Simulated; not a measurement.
# SrSnO3 (Pm-3m): a band-gap study from LDA to G0W0 at the band limit, part 2 of 2

The study climbs from cheap functionals to G0W0 on SrSnO3 (Pm-3m) and then asks what each convergence step is worth.

Density functionals, hybrids, G0W0, plane waves, PAW. Known limits of the many-body steps: not at the basis limit; no spin-orbit coupling; coarse k mesh.

So far. Step 10 (G0W0, 4×4×4 mesh, 516 empty bands, screening to 230 eV): Against the run with 4×4×4 mesh, 240 empty bands, screening to 138 eV, the gap moves by +0.03 eV. Step 11 (G0W0@HSE06, 4×4×4 mesh, 516 empty bands, screening to …): Against the run with 4×4×4 mesh, 516 empty bands, screening to 230 eV on LDA, the gap moves by +0.88 eV, while the start moved by +1.90 eV.

The database entry behind the starting cell is an old determination (1946), so it need not match the best structure at ambient conditions.

In doubt: masses and optical values from hybrid runs of this build are listed as unsure (steps 11, 14), which bears on the screening that GW takes from such a start.

**12. G0W0@LDA, 4×4×4 mesh, 516 empty bands, screening to 230 eV, plasmon pole**

A plasmon pole stands in for the full frequency dependence of the screening; this run shows what that costs in accuracy.

This step: G0W0 on LDA, plane waves, PAW.

The input, input.yaml:

```yaml
crystal:
  lattice:
    - [4.0254, 0.0, 0.0]
    - [0.0, 4.0254, 0.0]
    - [0.0, 0.0, 4.0254]
  atoms:
    - { symbol: Sr, position: [0.5, 0.5, 0.5] }
    - { symbol: Sn, position: [0.0, 0.0, 0.0] }
    - { symbol: O, position: [0.5, 0.0, 0.0] }
    - { symbol: O, position: [0.0, 0.5, 0.0] }
    - { symbol: O, position: [0.0, 0.0, 0.5] }
kpoints:
  mp_grid: { grid: [4, 4, 4] }
hamiltonian:
  xc: lda
scf:
  occupations: { method: fixed }
gw:
  n_empty_bands: 516
  ecut_chi: 230.0
  qp_bands: [v2, c2]
  qp_kpoints: band_edges
  screening: { model: godby_needs }
```

Command:

```console
dft run input.yaml --threads 3 --pin off --max-ram 92160MiB --backend cuda --events-out ev --progress --plain --runs-dir out --devices 1 --max-vram 13GiB  # rebuilt from the run's record
```

The job ended after 13 s (1 × NVIDIA H100 80GB HBM3 (shared by 6 runs) with 3 threads of AMD EPYC 7R13 (Zen 3), shared host; peak memory 2.2 GiB; 26 s of CPU time).

This step gave:

| Quantity | Value |
| --- | --- |
| bands summed | 537 |
| plasmon-pole fit frequency | 29.80 eV |
| RPA ε∞ on this mesh (eigenvalues) | 4.238, 4.238, 4.238 |
| plane waves in the screening matrix | 485 |
| G0W0 gap on the mesh | 3.477 eV |
| k of the valence top | -0.5, -0.5, -0.5 |
| k of the conduction bottom | 0, 0, 0 |
| starting gap on the mesh | 1.622 eV |
| least direct G0W0 gap on the computed points | 4.354 eV |

Against the run with 4×4×4 mesh, 516 empty bands, screening to 230 eV, the gap moves by −0.010 eV.

**13. G0W0@LDA, 4×4×4 mesh, 765 empty bands, screening to 299 eV, hard PAW files**

Other atomic data (hard PAW) test the pseudisation: the cutoff goes from 420 to 930 eV and the valence electrons from 42 to 50, which opens shells that were frozen. Bands and screening cutoff change too, so the step is no clean test of the files.

input.yaml, the sections that differ from step 12:

```yaml
hamiltonian:
  xc: lda
  pseudopotentials: { kind: paw, source: dft }
gw:
  n_empty_bands: 765
  ecut_chi: 299.0
  qp_bands: [v2, c2]
  qp_kpoints: band_edges
  screening: { model: contour_deformation }
# crystal, kpoints, scf: as in step 12
```

The job ended after 23 s (1 × NVIDIA H100 80GB HBM3 (shared by 6 runs) with 3 threads; peak memory 2.8 GiB).

This step gave:

```yaml
bands_summed: 790
rpa_eps_infinity_on_this_mesh_eigenvalues: 4.236, 4.236, 4.236
plane_waves_in_the_screening_matrix: 751
g0w0_gap_on_the_mesh: 3.668 eV
k_of_the_valence_top: -0.5, -0.5, -0.5
k_of_the_conduction_bottom: 0, 0, 0
starting_gap_on_the_mesh: 1.622 eV
least_direct_g0w0_gap_on_the_computed_points: 4.509 eV
```

Against the run with 4×4×4 mesh, 516 empty bands, screening to 230 eV, the gap moves by +0.18 eV.

**14. G0W0@PBE0, 4×4×4 mesh, 516 empty bands, screening to 230 eV**

This step: G0W0 on PBE0, plane waves, PAW.

input.yaml: that of step 13 with these lines changed.

```diff
@@ -14,4 +14,3 @@
 hamiltonian:
-  xc: lda
-  pseudopotentials: { kind: paw, source: dft }
+  xc: pbe0
 scf:
@@ -19,4 +18,4 @@
 gw:
-  n_empty_bands: 765
-  ecut_chi: 299.0
+  n_empty_bands: 516
+  ecut_chi: 230.0
   qp_bands: [v2, c2]
```

The job ended after 36 s (1 × NVIDIA H100 80GB HBM3 (shared by 6 runs) with 3 threads; peak memory 1.8 GiB).

Numbers from this step:

* bands summed: 537
* RPA ε∞ on this mesh (eigenvalues): 3.108, 3.108, 3.108
* plane waves in the screening matrix: 485
* G0W0 gap on the mesh: 4.574 eV
* k of the valence top: -0.5, -0.5, -0.5
* k of the conduction bottom: 0, 0, 0
* starting gap on the mesh: 4.257 eV
* least direct G0W0 gap on the computed points: 5.437 eV

Against the run with 4×4×4 mesh, 516 empty bands, screening to 230 eV on HSE06, the gap moves by +0.21 eV, while the start moved by +0.73 eV.

**15. The ladder**

Times are wall times on 1 × NVIDIA H100 80GB HBM3 (shared by 6 runs) with 3 threads of AMD EPYC 7R13 (Zen 3), shared host, good to a factor of about two. G0W0 rows are gaps on the mesh, lowered by the amount that the mesh misses the start's edges, a rough step that assumes the same correction there.

| level | gap (eV) | least direct gap (eV) | time |
| --- | --- | --- | --- |
| LDA | 1.62 | 2.49 | 6.3 s |
| LDA+SOC | 1.63 | 2.47 | 5 s |
| r2SCAN | 2.55 | 3.40 | 7 s |
| HSE06 | 3.52 | 4.36 | 10 s |
| PBE0 | 4.26 | 5.10 | 11 s |
| G0W0@LDA (84 empty bands) | 3.48 | - | 7.9 s |
| G0W0@LDA (240 empty bands) | 3.45 | - | 11 s |
| G0W0@LDA (516 empty bands) | 3.49 | - | 16 s |
| G0W0@HSE06 (516 empty bands) | 4.37 | - | 42 s |
| G0W0@LDA (516 empty bands, plasmon pole) | 3.48 | - | 13 s |
| G0W0@LDA (765 empty bands, hard PAW) | 3.67 | - | 23 s |
| G0W0@PBE0 (516 empty bands) | 4.57 | - | 36 s |

**16. Adding up the best estimate**

| term | eV | running total (eV) |
| --- | --- | --- |
| G0W0 on the mesh, top rung | 3.487 | 3.487 |
| to the limit (rungs level) | +0.000 | 3.487 |
| spin-orbit change, from LDA | +0.002 | 3.488 |

Changes that are not added in, each against a run with equal bands and cutoff:

| change | eV |
| --- | --- |
| start HSE06 | +0.88 |
| plasmon pole in place of full frequency | −0.01 |
| start PBE0 | +1.09 |

**17. What came out**

```
LDA gap                                        : 1.62 eV, indirect
HSE06                                          : 3.52 eV
PBE0                                           : 4.26 eV
G0W0, top rung on the mesh                     : 3.49 eV
best estimate, G0W0@LDA with spin-orbit change : 3.49 eV
GW settings of the top rung                    : 4×4×4 mesh, 516 empty bands, screening to 230 eV
known limits                                   : one-shot GW, static lattice; one k mesh, untested; coarse k mesh
```

What this shows: The best estimate for G0W0@LDA is 3.49 eV, indirect by LDA+SOC, against 1.63 eV at the start (both with spin-orbit coupling). The rungs lie within 0.03 eV of each other (3.482, 3.453 and 3.487 eV), no line can be drawn, and the top one is taken as the limit, which leaves about that much open. On hard PAW files with 790 bands the gap on the mesh is 3.67 eV, against a limit of 3.49 eV on default PAW files, so the softer files leave the limit too low. Of the changes left open the largest, +1.09 eV, comes from starting at PBE0. Among the functionals HSE06 comes nearest: +0.04 eV from the estimate. That ranking leans on the start chosen for G0W0. The RPA ε∞ on the GW mesh averages 4.2 against 4.2 from perturbation theory, which takes a denser mesh of its own and holds the xc response as well. All runs took 3.3 min, 75 % of it in G0W0. The 4×4×4 mesh is coarse for this cell (its supercell is 16 Å along the shortest edge). The RPA ε∞ on it, from the LDA start, is 4.24; such meshes misread the long-range screening, most where the gap is narrow. This is the ideal cubic cell; many perovskites, halides above all, are cubic only on average, and local tilts or off-centring can widen the gap.

[Paths, hosts, dates, memory and timing lines, banners, echoed tables and standing remarks are left out of the program output.]

[Logs are printed without paths, hosts, clocks, repeated set-up lines and the standing remarks that a program may print on its own settings, such as how far it seeks lower states.]

[Runs of the session that timed out or met a known fault of the program may be left out.]

[Cells called generated may have been cut or substituted from an entry of the Crystallography Open Database or the Materials Project.]

[Hosts, paths, dates, database ids (printed as entryN), source tags and the programs' standing remarks are cut or masked in the printed files.]
